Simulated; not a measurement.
**B_i (void) (+2) in a 54-atom cell of CaO (Fm-3m)**

Wanted: the geometry of B_i (void) at charge +2 in CaO (Fm-3m), and the states that it brings. We take a cell of 54 host atoms with 1 B put in.

Calculated with an electronic-structure code; plane-wave PAW DFT, r2SCAN; relaxation and single points of a defect supercell at fixed charge in a uniform background.

### 1. The starting structure

The cell holds 55 atoms: 27 Ca, 27 O and 1 B. Cell: a = 10.173 Å, b = 10.173 Å, c = 10.173 Å, α = 60.0°, β = 60.0°, γ = 60.0°. It derives from CaO (space group Fm-3m). Nearest the centre at fractional (0.083, 0.750, 0.750): B55 at 0.00 Å, O54 at 2.08 Å, Ca17 at 2.08 Å, Ca5 at 2.08 Å, O16 at 2.08 Å, O12 at 2.08 Å, Ca13 at 2.08 Å, Ca35 at 2.08 Å. The cell carries charge +2.

Coordinates:

```xyz
55
Lattice="0.0000 7.1931 7.1931 7.1931 0.0000 7.1931 7.1931 7.1931 0.0000" Properties=species:S:1:pos:R:3 pbc="T T T"
Ca    0.0000    0.0000    0.0000
O     2.3977    2.3977    2.3977
Ca    2.3977    2.3977    0.0000
O     4.7954    4.7954    2.3977
Ca    4.7954    4.7954    0.0000
O     7.1931    7.1931    2.3977
Ca    2.3977    0.0000    2.3977
O     4.7954    2.3977    4.7954
Ca    4.7954    2.3977    2.3977
O     7.1931    4.7954    4.7954
Ca    7.1931    4.7954    2.3977
O     9.5908    7.1931    4.7954
Ca    4.7954    0.0000    4.7954
O     7.1931    2.3977    7.1931
Ca    7.1931    2.3977    4.7954
O     9.5908    4.7954    7.1931
Ca    9.5908    4.7954    4.7954
O    11.9885    7.1931    7.1931
Ca    0.0000    2.3977    2.3977
O     2.3977    4.7954    4.7954
Ca    2.3977    4.7954    2.3977
O     4.7954    7.1931    4.7954
Ca    4.7954    7.1931    2.3977
O     7.1931    9.5908    4.7954
Ca    2.3977    2.3977    4.7954
O     4.7954    4.7954    7.1931
Ca    4.7954    4.7954    4.7954
O     7.1931    7.1931    7.1931
Ca    7.1931    7.1931    4.7954
O     9.5908    9.5908    7.1931
Ca    4.7954    2.3977    7.1931
O     7.1931    4.7954    9.5908
Ca    7.1931    4.7954    7.1931
O     9.5908    7.1931    9.5908
Ca    9.5908    7.1931    7.1931
O    11.9885    9.5908    9.5908
Ca    0.0000    4.7954    4.7954
O     2.3977    7.1931    7.1931
Ca    2.3977    7.1931    4.7954
O     4.7954    9.5908    7.1931
Ca    4.7954    9.5908    4.7954
O     7.1931   11.9885    7.1931
Ca    2.3977    4.7954    7.1931
O     4.7954    7.1931    9.5908
Ca    4.7954    7.1931    7.1931
O     7.1931    9.5908    9.5908
Ca    7.1931    9.5908    7.1931
O     9.5908   11.9885    9.5908
Ca    4.7954    4.7954    9.5908
O     7.1931    7.1931   11.9885
Ca    7.1931    7.1931    9.5908
O     9.5908    9.5908   11.9885
Ca    9.5908    9.5908    9.5908
O    11.9885   11.9885   11.9885
B    10.7896    5.9942    5.9942
```

Screening for the image-charge correction: ε∞ = 3.85, ε0 = 16.67, computed on the host (DFPT, PBEsol, on the r2SCAN cell), and a cell off the functional's own equilibrium shifts the ionic part.

The cell's shortest repeat is 10.2 Å.

Spin is on, and the cell's moment is fixed at 1 μB.

### 2. Geometry, r2SCAN

Each atom starts 0.05 Å or so off its site in a random direction: a symmetric start keeps its symmetry, and would miss off-centre moves and Jahn–Teller distortions. Forces are taken at one point at (¼, ¼, ¼). The cell holds 2 electrons fewer than the neutral one, with a uniform background that keeps it neutral on the whole. The electron count is odd, so at least one spin is unpaired; this run locks the moment at 1 μB.

The input, qp2_M1.relax/input.yaml:

```yaml
crystal:
  lattice:
    - [0.0, 2.39769239, 2.39769239]
    - [2.39769239, 0.0, 2.39769239]
    - [2.39769239, 2.39769239, 0.0]
  atoms:
    - { symbol: Ca, position: [0.0, 0.0, 0.0] }
    - { symbol: O, position: [0.5, 0.5, 0.5] }
  supercell: [3, 3, 3]
  defects: [{ interstitial: { symbol: B, position: [0.083333, 0.75, 0.75] } }]
total_charge: 2
basis:
  ecutwfc: 500
  xc_grid: 2
hamiltonian:
  xc: r2scan
  pseudopotentials: { kind: paw, paw: { folder: soft_1 } }
kpoints:
  mp_grid: { grid: [1, 1, 1], shift: [0.25, 0.25, 0.25] }
magnetization:
  spin_polarized: true
  initial_magnetization: 1
  spin_locking: { lock_magnetization: hard }
scf:
  occupations: { method: fixed }
  max_iter: 80
output:
  forces: true
  charged_corrections: { epsilon: 3.85, static_epsilon: 16.67 }
relax:
  f_tol: 0.02
  max_steps: 80
  random_displacement: { amplitude: 0.05, seed: 6398 }
checkpoint:
  write: "../qp2_M1.relax.run"
  compress: false
  write_wavefunctions: true
  write_every: 100000
```

Command:

```console
dft run input.yaml --threads 4 --pin off --max-ram 15073MiB --backend cpu --events-out ev --progress --plain --runs-dir out
```

Numbers of over 12 decimals in the logs are rounded to 6 here.

What it wrote:

```text
[... repeated set-up lines and file paths are left out, and long positions are rounded to six places ...]
Warning: This run holds its total moment fixed (magnetization.spin_locking.lock_magnetization: hard) and mixes its density by anderson or broyden (scf.mixing.algorithm, typed or taken by auto). [...]
Engine: dft, aarch64-unknown-linux-gnu
Pseudopotentials: kind: paw
Pseudopotential: Ca, paw, valence charge 10, recommended cutoff 500 eV (meta_gga), soft_1/Ca.paw
Pseudopotential: O, paw, valence charge 6, recommended cutoff 500 eV (meta_gga), soft_1/O.paw
Pseudopotential: B, paw, valence charge 3, recommended cutoff 500 eV (meta_gga), soft_1/B.paw
Functional definition: r2SCAN
  parameter k0 = 0.174
  parameter k1 = 0.065
  parameter a1 = 4.9479
  exchange = r2scan_x(k0 = k0, k1 = k1, a1 = a1)
  correlation = r2scan_c
Crystal: 55 atoms, lattice volume = 744.345 Å³
Basis set: ecut = 500 eV, 18883 PW (Γ), exchange–correlation on 150×150×150 points (8 copies of the dense FFT grid, shifted against one another)
Bands: 272, of which v1, the nominal top of the filled ones, is band 217 counted from 1 (216 counted from 0)
Symmetry: 1 space group operations
k-points: 1
Non-local potential: Ca, projectors of the file, l = 0: 3, l = 1: 2, l = 2: 2
Non-local potential: O, projectors of the file, l = 0: 2, l = 1: 2, l = 2: 1
Non-local potential: B, projectors of the file, l = 0: 2, l = 1: 2, l = 2: 1
PAW form: soft (Blöchl's): semilocal exchange-correlation on the pseudo side does not see the compensation charge
PAW frozen core: Ca, regenerated for the run's functional (the file was generated under x = pbe(κ = 0.804, μ = 0.219515), c = pbe(β = 0.066725))
PAW frozen core: O, regenerated for the run's functional (the file was generated under x = pbe(κ = 0.804, μ = 0.219515), c = pbe(β = 0.066725))
PAW frozen core: B, regenerated for the run's functional (the file was generated under x = pbe(κ = 0.804, μ = 0.219515), c = pbe(β = 0.066725))
PAW one-centre angular grid: Ca, 302 points (default); XC on 160 Gauss nodes
PAW one-centre angular grid: O, 302 points (default); XC on 160 Gauss nodes
PAW one-centre angular grid: B, 302 points (default); XC on 223 of its mesh's 2233 points in the sphere
Initial density: superposition of atomic densities (chi_scale 0.1, normalization cell, long waves kept (reshape's long-wave potential 0.06 eV rms))
Starting moments: Σ|m| = 1 μB on 55 of 55 sites
Initial wavefunctions: pseudopotential atomic-orbital guess
Functional: x = r2scan, c = r2scan; τ floored in thin density (d = 2e-4 eV/Å³)
SCF iter   1: F=—  HF=-64809.987672 eV  |F-HF|=—  |Δ(HF+E_count)|=         —  Δρ=4.80e-2 (↑4.46e-2 ↓4.80e-2)  dr2=5.94e1  dr2_τ=4.01e-1  dr2_m=1.18e-1  M=1.000 μB ∫|m|=1.053 μB  β_m=1.20  ethr=3.10e-3  ⟨swp⟩=5.0  Hψ=1690  notcnv=0  defer=108
preconditioner: auto → Resta (q_TF=auto, 2.493 Å⁻¹)  ε∞=3.1  [insulator: Δε(μ)=0.549 eV  Ē_g=18.154 eV  n_scr=180 (ndim 8)  ℏωp=26.5 eV  f_vac=0.000  ε∞_Penn≈3.1]
spin=Collinear: Resta preconditioning applied to the charge; magnetization (m = ρ↑ − ρ↓) channel mixes plain (no charge-response kernel on spin).
SCF iter   2: F=—  HF=-64802.554813 eV  |F-HF|=—  |Δ(HF+E_count)|=    7.43e0  Δρ=2.04e-2 (↑2.04e-2 ↓2.04e-2)  dr2=1.36e1  dr2_τ=2.48e-1  dr2_m=3.82e-3  M=1.000 μB ∫|m|=1.135 μB  β_m=1.20  ethr=3.10e-3  ⟨swp⟩=4.5  Hψ=1187  notcnv=0  defer=103  κ⁻¹=1.0e0(r=1)
SCF iter   3: F=—  HF=-64801.609827 eV  |F-HF|=—  |Δ(HF+E_count)|=   9.45e-1  Δρ=1.31e-2 (↑1.31e-2 ↓1.31e-2)  dr2=5.83e0  dr2_τ=5.62e-2  dr2_m=2.78e-4  M=1.000 μB ∫|m|=1.152 μB  β_m=1.20  ethr=3.10e-3  ⟨swp⟩=3.0  Hψ=776  notcnv=0  defer=104  κ⁻¹=4.6e-2(r=2)
SCF iter   4: F=—  HF=-64802.446437 eV  |F-HF|=—  |Δ(HF+E_count)|=   8.37e-1  Δρ=5.54e-3 (↑5.12e-3 ↓5.54e-3)  dr2=7.60e-1  dr2_τ=1.16e-2  dr2_m=6.82e-3  M=1.000 μB ∫|m|=1.151 μB  β_m=1.20  ethr=1.35e-3  ⟨swp⟩=3.5  Hψ=889  notcnv=0  defer=106  κ⁻¹=8.0e-3(r=3)
SCF iter   5: F=—  HF=-64802.603126 eV  |F-HF|=—  |Δ(HF+E_count)|=   1.57e-1  Δρ=3.61e-3 (↑3.38e-3 ↓3.61e-3)  dr2=3.19e-1  dr2_τ=5.11e-3  dr2_m=1.44e-3  M=1.000 μB ∫|m|=1.160 μB  β_m=1.20  ethr=1.76e-4  ⟨swp⟩=2.5  Hψ=776  notcnv=0  defer=107  κ⁻¹=2.0e-3(r=4)
SCF iter   6: F=—  HF=-64802.674255 eV  |F-HF|=—  |Δ(HF+E_count)|=   7.11e-2  Δρ=3.67e-3 (↑1.40e-3 ↓3.67e-3)  dr2=1.91e-1  dr2_τ=3.91e-3  dr2_m=2.50e-2  M=1.000 μB ∫|m|=1.187 μB  β_m=1.20  ethr=7.37e-5  ⟨swp⟩=4.0  Hψ=918  notcnv=0  defer=107  κ⁻¹=1.1e-3(r=5)
SCF iter   7: F=—  HF=-64802.678550 eV  |F-HF|=—  |Δ(HF+E_count)|=   4.30e-3  Δρ=2.22e-3 (↑1.07e-3 ↓2.22e-3)  dr2=8.91e-2  dr2_τ=1.23e-3  dr2_m=6.40e-3  M=1.000 μB ∫|m|=1.175 μB  β_m=1.20  ethr=4.40e-5  ⟨swp⟩=2.5  Hψ=749  notcnv=0  defer=107  κ⁻¹=2.0e-4(r=6)
SCF iter   8: F=—  HF=-64802.676217 eV  |F-HF|=—  |Δ(HF+E_count)|=   2.33e-3  Δρ=7.65e-4 (↑6.38e-4 ↓7.65e-4)  dr2=1.15e-2  dr2_τ=2.10e-4  dr2_m=4.00e-4  M=1.000 μB ∫|m|=1.164 μB  β_m=1.20  ethr=2.06e-5  ⟨swp⟩=3.5  Hψ=831  notcnv=0  defer=107  κ⁻¹=7.3e-5(r=7)
SCF iter   9: F=—  HF=-64802.678399 eV  |F-HF|=—  |Δ(HF+E_count)|=   2.18e-3  Δρ=2.05e-4 (↑2.00e-4 ↓2.05e-4)  dr2=9.36e-4  dr2_τ=3.04e-5  dr2_m=7.91e-6  M=1.000 μB ∫|m|=1.164 μB  β_m=1.20  ethr=2.66e-6  ⟨swp⟩=2.0  Hψ=676  notcnv=0  defer=107  κ⁻¹=2.9e-5(r=8)
SCF iter  10: F=—  HF=-64802.680440 eV  |F-HF|=—  |Δ(HF+E_count)|=   2.04e-3  Δρ=1.43e-4 (↑1.23e-4 ↓1.43e-4)  dr2=2.51e-4  dr2_τ=1.12e-5  dr2_m=1.05e-5  M=1.000 μB ∫|m|=1.164 μB  β_m=1.20  ethr=2.16e-7  ⟨swp⟩=2.0  Hψ=635  notcnv=0  defer=107  κ⁻¹=1.3e-5(r=8)
SCF iter  11: F=—  HF=-64802.680610 eV  |F-HF|=—  |Δ(HF+E_count)|=   1.71e-4  Δρ=6.82e-5 (↑6.77e-5 ↓6.82e-5)  dr2=5.51e-5  dr2_τ=3.10e-6  dr2_m=2.32e-7  M=1.000 μB ∫|m|=1.164 μB  β_m=1.20  ethr=5.79e-8  ⟨swp⟩=2.5  Hψ=779  notcnv=0  defer=107  κ⁻¹=6.5e-6(r=8)
SCF iter  12: F=—  HF=-64802.680670 eV  |F-HF|=—  |Δ(HF+E_count)|=   6.01e-5  Δρ=1.20e-5 (↑1.08e-5 ↓1.20e-5)  dr2=2.41e-6  dr2_τ=5.54e-8  dr2_m=1.04e-7  M=1.000 μB ∫|m|=1.164 μB  β_m=1.20  ethr=2.31e-9  ⟨swp⟩=2.0  Hψ=1529  notcnv=0  κ⁻¹=3.8e-6(r=8)
SCF iter  13: F=-64802.680671 eV  HF=-64802.680671 eV  |F-HF|=4.68e-7  |Δ(HF+E_count)|=   5.06e-7  Δρ=6.58e-6 (↑6.58e-6 ↓6.31e-6)  dr2=7.36e-7  dr2_τ=1.95e-8  dr2_m=6.75e-9  M=1.000 μB ∫|m|=1.164 μB  ethr=5.57e-10  ⟨swp⟩=3.0  Hψ=1073  notcnv=0
SCF 1 converged in 13 iterations: F = -64802.680671 eV  dr2 = 7.36e-7
  greatest PAW one-centre occupation: 0.995 electrons in one spin orbital (limit 2), on the Ca atom at site 16 (counted from 0), in its partial waves of l = 0
[...]
SCF iter   4: F=—  HF=-64812.214388 eV  |F-HF|=—  |Δ(HF+E_count)|=   5.42e-6  Δρ=2.54e-5 (↑1.50e-5 ↓2.54e-5)  dr2=1.14e-5  dr2_τ=2.66e-7  dr2_m=8.66e-7  M=1.000 μB ∫|m|=1.126 μB  β_m=1.20  ethr=3.19e-8  ⟨swp⟩=2.0  Hψ=845  notcnv=0  defer=96  κ⁻¹=4.2e-3(r=3)
SCF iter   5: F=—  HF=-64812.215855 eV  |F-HF|=—  |Δ(HF+E_count)|=   1.47e-3  Δρ=9.07e-6 (↑8.62e-6 ↓9.07e-6)  dr2=4.00e-6  dr2_τ=3.70e-8  dr2_m=3.80e-8  M=1.000 μB ∫|m|=1.126 μB  β_m=1.20  ethr=2.64e-9  ⟨swp⟩=2.5  Hψ=871  notcnv=0  defer=96  κ⁻¹=5.7e-4(r=4)
SCF iter   6: F=—  HF=-64812.215855 eV  |F-HF|=—  |Δ(HF+E_count)|=   6.63e-7  Δρ=6.02e-6 (↑6.02e-6 ↓4.91e-6)  dr2=9.58e-7  dr2_τ=1.31e-8  dr2_m=1.88e-8  M=1.000 μB ∫|m|=1.126 μB  β_m=1.20  ethr=9.24e-10  ⟨swp⟩=2.0  Hψ=841  notcnv=0  defer=96  κ⁻¹=2.4e-4(r=5)
SCF iter   7: F=—  HF=-64812.215855 eV  |F-HF|=—  |Δ(HF+E_count)|=   2.28e-7  Δρ=2.58e-6 (↑2.58e-6 ↓1.78e-6)  dr2=1.69e-7  dr2_τ=2.04e-9  dr2_m=6.41e-9  M=1.000 μB ∫|m|=1.126 μB  β_m=1.20  ethr=2.21e-10  ⟨swp⟩=2.0  Hψ=839  notcnv=0  defer=96  κ⁻¹=1.7e-4(r=6)
SCF iter   8: F=—  HF=-64812.215855 eV  |F-HF|=—  |Δ(HF+E_count)|=   6.43e-8  Δρ=1.36e-6 (↑1.36e-6 ↓1.07e-6)  dr2=5.25e-8  dr2_τ=6.03e-10  dr2_m=1.44e-9  M=1.000 μB ∫|m|=1.126 μB  β_m=1.20  ethr=2.31e-11  ⟨swp⟩=3.5  Hψ=1409  notcnv=0  κ⁻¹=3.1e-5(r=7)
SCF iter   9: F=—  HF=-64812.215855 eV  |F-HF|=—  |Δ(HF+E_count)|=   1.79e-8  Δρ=7.01e-7 (↑7.01e-7 ↓5.05e-7)  dr2=1.13e-8  dr2_τ=1.60e-10  dr2_m=4.45e-10  M=1.000 μB ∫|m|=1.126 μB  β_m=1.20  ethr=1.21e-11  ⟨swp⟩=3.0  Hψ=1232  notcnv=0  κ⁻¹=7.6e-6(r=8)
SCF iter  10: F=-64812.215855 eV  HF=-64812.215855 eV  |F-HF|=2.91e-10  |Δ(HF+E_count)|=   4.86e-9  Δρ=3.26e-7 (↑3.26e-7 ↓2.93e-7)  dr2=1.88e-9  dr2_τ=4.19e-11  dr2_m=4.31e-11  M=1.000 μB ∫|m|=1.126 μB  ethr=2.61e-12  ⟨swp⟩=3.0  Hψ=1065  notcnv=0
SCF 12 converged in 10 iterations: F = -64812.215855 eV  dr2 = 1.88e-9
relax step  12: F+E_penalty+E_count = -64812.21585490 eV  Δ(F+E_penalty+E_count) = -5.973e-5 eV  max|allowed force component| = 5.768e-3 eV/Å  Δτ_max = 0.0016 Å  (10 SCF iters, accepted)
NSCF: frozen V_eff on 1 k-points
the band table was solved once a step of the walk had ended and its energy, with any forces and stress, was formed, with the checks that follow a solve (2461 applications of the Hamiltonian). They found nothing against the state; [...]
iter 1 solved again at ethr=1.00e-12 eV; its pass at ethr=3.10e-3 eV (dr2=1.89e-9 eV) is discarded
SCF iter   1: F=—  HF=-64812.215855 eV  |F-HF|=—  |Δ(HF+E_count)|=         —  Δρ=3.27e-7 (↑3.27e-7 ↓2.94e-7)  dr2=1.89e-9  dr2_τ=4.20e-11  dr2_m=4.51e-11  M=1.000 μB ∫|m|=1.126 μB  β_m=1.20  ethr=1.00e-12  ⟨swp⟩=2.0  Hψ=1942  notcnv=0
SCF iter   2: F=-64812.215855 eV  HF=-64812.215855 eV  |F-HF|=2.91e-10  |Δ(HF+E_count)|=  7.13e-10  Δρ=2.69e-7 (↑2.69e-7 ↓2.23e-7)  dr2=2.10e-9  dr2_τ=2.20e-11  dr2_m=1.53e-11  M=1.000 μB ∫|m|=1.126 μB  ethr=1.00e-12  ⟨swp⟩=2.0  Hψ=914  notcnv=0
SCF 13 converged in 2 iterations: F = -64812.215855 eV  dr2 = 2.10e-9
NSCF: frozen V_eff on 1 k-points
the band table was solved once a step of the walk had ended and its energy, with any forces and stress, was formed, with the checks that follow a solve (1770 applications of the Hamiltonian). They found nothing against the state; [...]
SCF converged after 2 iterations
Stability not checked: this state was not tested for a lower state beside it, because the mixer in use, unlike msr1, does not test its closes by its own steps (another_mixer; see scf.mixing.algorithm and scf.lower_state_search)
Magnetization: 1.0000 μB (217.0000 up, 216.0000 down)
Absolute magnetization: 1.1280 μB (∫|ρ↑−ρ↓|, with the PAW one-centre terms)
Spin contamination: 0.0006 ħ² per cell (⟨S²⟩ above its minimum at these occupations)
Per-site moments (μB) at R_I (Å): [(0.014704, 0.962424), (-0.00311378, 0.980495), (0.024695, 0.967776), [... 52 left out ...]
Free energy (F): -64812.215855 eV
Harris-Foulkes:  -64812.215855 eV  (|F-HF|=2.91e-10)
Internal energy: -64812.215855 eV  (E = F + TS)
E sigma→0 (E₀):  -64812.215855 eV
Fermi energy:    12.169670 (↑ 12.169670, ↓ 7.438104) eV
--- Per-component energies (eV) ---
  E_band       = -3003.888746
  E_kinetic    = 11567.804068
  E_local      = -24338.727373  (includes V_loc(G=0)·N_el)
  E_nonlocal   = 3820.334925
  E_hartree    = 8143.424281
  E_xc         = -5423.144045
  E_vxc        = -7719.075241  (∫ρ·V_xc dr)
  E_paw        = -28046.109051  (= ΣΔE_a)
  E_vpaw       = -3094.999193  (= ΣTr[D̂ρ^β])
  E_aug_tail   = 0.007195  (compensation charges beyond the density's cutoff)
  E_vtau       = 473.917944  (kinetic-family band-sum trace: ∫τ·v_τ [+ j·A + Jᵃ·Aᵃ] dr)
  E_ewald      = -30528.967033
  E_core_change = -6.838822  (= ΣΔE_core)
  E_smearing   = -0.000000  (= −TS)
  E_closure    = 0.000000  (closes the sum)
  E_deformation_potential = 39.003648  (in the stress; not in F)
  Σ components = -64812.215855   (vs F -64812.215855, Δ=0.00e0)
--- Forces (eV/Å), atoms counted from 1 ---
  atom   1  Ca     0.00145948     0.00018799     0.00090004
  atom   2  O     -0.00092867    -0.00126325     0.00197193
  [... 2 atoms left out ...]
  atom   5  Ca    -0.00274277     0.00327888    -0.00183507
  [... 6 atoms left out ...]
  atom  12  O     -0.00342560    -0.00167531     0.00017176
  atom  13  Ca    -0.00047960     0.00257218     0.00009579
  [... 2 atoms left out ...]
  atom  16  O     -0.00173362    -0.00196699    -0.00005232
  atom  17  Ca     0.00125039     0.00632702     0.00339841
  atom  18  O     -0.00174305    -0.00170595     0.00143458
  [... 16 atoms left out ...]
  atom  35  Ca     0.00031820     0.00126629    -0.00383959
  [... 12 atoms left out ...]
  atom  48  O     -0.00267452    -0.00185997    -0.00105786
  [... 5 atoms left out ...]
  atom  54  O     -0.00146611    -0.00166575    -0.00030334
  atom  55  B      0.00327939     0.00354519     0.00030216
  max |Σ_I F_I| component: 3.29e-2 eV/Å
--- Charged-cell corrections in eV (Makov–Payne, q = +2.000 e, ε = 16.670) ---
  F (periodic)     = -64812.215855  (uncorrected; the corrections below are reported, never added to it)
  E_corr1          = +0.550589  (monopole, q²α_M/2εL)
  F Makov-Payne    = -64811.665266  (F + E_corr1; no measured alignment; for a localised charge, not one spread in a band: unchecked)
  no potential alignment in this run, which stands beside a crystal: run the host's input off dft write-host-input, and read the two finished runs by dft place-levels (neither reads a slab, a wire or a sheet, whose cell leaves a vacuum)
--- Band table (eV) ---
  k-point 0 ↑: bands = ["-31.5566", "-31.5260", "-31.5215", "-31.5084", [... 264 left out ...] "15.9097", "15.9270", "15.9755", "15.9883"]
  k-point 0 ↓: bands = ["-31.5390", "-31.5082", "-31.5039", "-31.4870", [... 264 left out ...] "15.9391", "15.9589", "16.0141", "16.0169"]
--- Relaxed structure (12 steps of the walk, 11 accepted, 0 SCFs on fresh bases) ---
  F+E_penalty+E_count = -64812.21585490 eV   max|allowed force component| = 5.768e-3 eV/Å
  atoms:
    - { symbol: Ca, position: [-0.004664, 0.001872, 0.004596] }
    - { symbol: O, position: [0.165989, 0.168517, 0.166224] }
    [... 2 atoms left out ...]
    - { symbol: Ca, position: [-0.012208, 0.038003, 0.653990] }
    [... 6 atoms left out ...]
    - { symbol: O, position: [0.145338, 0.564821, 0.812223] }
    - { symbol: Ca, position: [-0.013110, 0.651938, 0.040497] }
    [... 2 atoms left out ...]
    - { symbol: O, position: [0.145150, 0.810043, 0.566675] }
    - { symbol: Ca, position: [-0.012634, 0.652402, 0.654294] }
    - { symbol: O, position: [0.145350, 0.810268, 0.811903] }
    [... 16 atoms left out ...]
    - { symbol: Ca, position: [0.373081, 0.652775, 0.653949] }
    [... 12 atoms left out ...]
    - { symbol: O, position: [0.831924, 0.496822, 0.836333] }
    [... 5 atoms left out ...]
    - { symbol: O, position: [0.899892, 0.810288, 0.812183] }
    - { symbol: B, position: [0.083810, 0.748705, 0.751048] }
```

Wall time 8.2 min (4 threads of Arm Neoverse V1, shared host); peak memory 3.2 GiB.

Step by step:

| step | energy less that of the first step (eV) | largest force component (eV/Å) |
| --- | --- | --- |
| 1 | 0.0000 | 4.6876 |
| 2 | -5.4314 | 1.8604 |
| 3 | -7.2388 | 1.3514 |
| 4 | -8.5100 | 1.5171 |
| 5 | -9.0972 | 2.5680 |
| 6 | -9.5206 | 0.2001 |
| 7 | -9.5321 | 0.0634 |
| 8 | -9.5345 | 0.0223 |
| 9 | -9.5317 | 0.0833 |
| 10 | -9.5350 | 0.0125 |
| 11 | -9.5351 | 0.0109 |
| 12 | -9.5352 | 0.0058 |

Relaxation step 9 was tried and not accepted.

The atoms that moved most (Å, from the sites as typed, ahead of the random displacement, the mean shift of all atoms taken out):

| atom | dx | dy | dz | length |
| --- | --- | --- | --- | --- |
| O16 | 0.317 | 0.318 | -0.320 | 0.551 |
| O54 | -0.313 | 0.319 | 0.316 | 0.547 |
| O12 | 0.320 | -0.312 | 0.316 | 0.547 |
| O18 | -0.315 | -0.315 | -0.317 | 0.546 |
| Ca13 | 0.191 | 0.190 | -0.198 | 0.334 |
| Ca17 | -0.186 | -0.187 | -0.191 | 0.326 |
| Ca35 | -0.186 | 0.187 | 0.189 | 0.325 |
| Ca5 | 0.187 | -0.186 | 0.188 | 0.324 |

The largest force component ends at 0.0058 eV/Å, within the tolerance of 0.02 eV/Å. The energy fell by 9.54 eV, counted from the randomly displaced start.

Neighbours of B55 at the end:

| atom | distance (Å) |
| --- | --- |
| O12 | 1.527 |
| O54 | 1.528 |
| O18 | 1.528 |
| O16 | 1.531 |
| Ca35 | 2.403 |
| Ca5 | 2.403 |
| Ca13 | 2.404 |
| Ca17 | 2.405 |

Among the atoms that came to bonding distance: O12–B55 1.53 Å (from 2.08); O16–B55 1.53 Å (from 2.08); O18–B55 1.53 Å (from 2.08).

[end of part 1 of 2]

[Logs are printed without paths, hosts, clocks, repeated set-up lines and the standing remarks that a program may print on its own settings, such as how far it seeks lower states.]

[Hosts, paths, dates, database ids (printed as entryN), source tags and the programs' standing remarks are cut or masked in the printed files.]

[A defect's name tells the site on which it was built; relaxed atoms can leave that site.]

[For some hosts the program warned that the k-mesh of the response run may be too coarse for force constants and the static dielectric constant; such warnings are not shown here.]
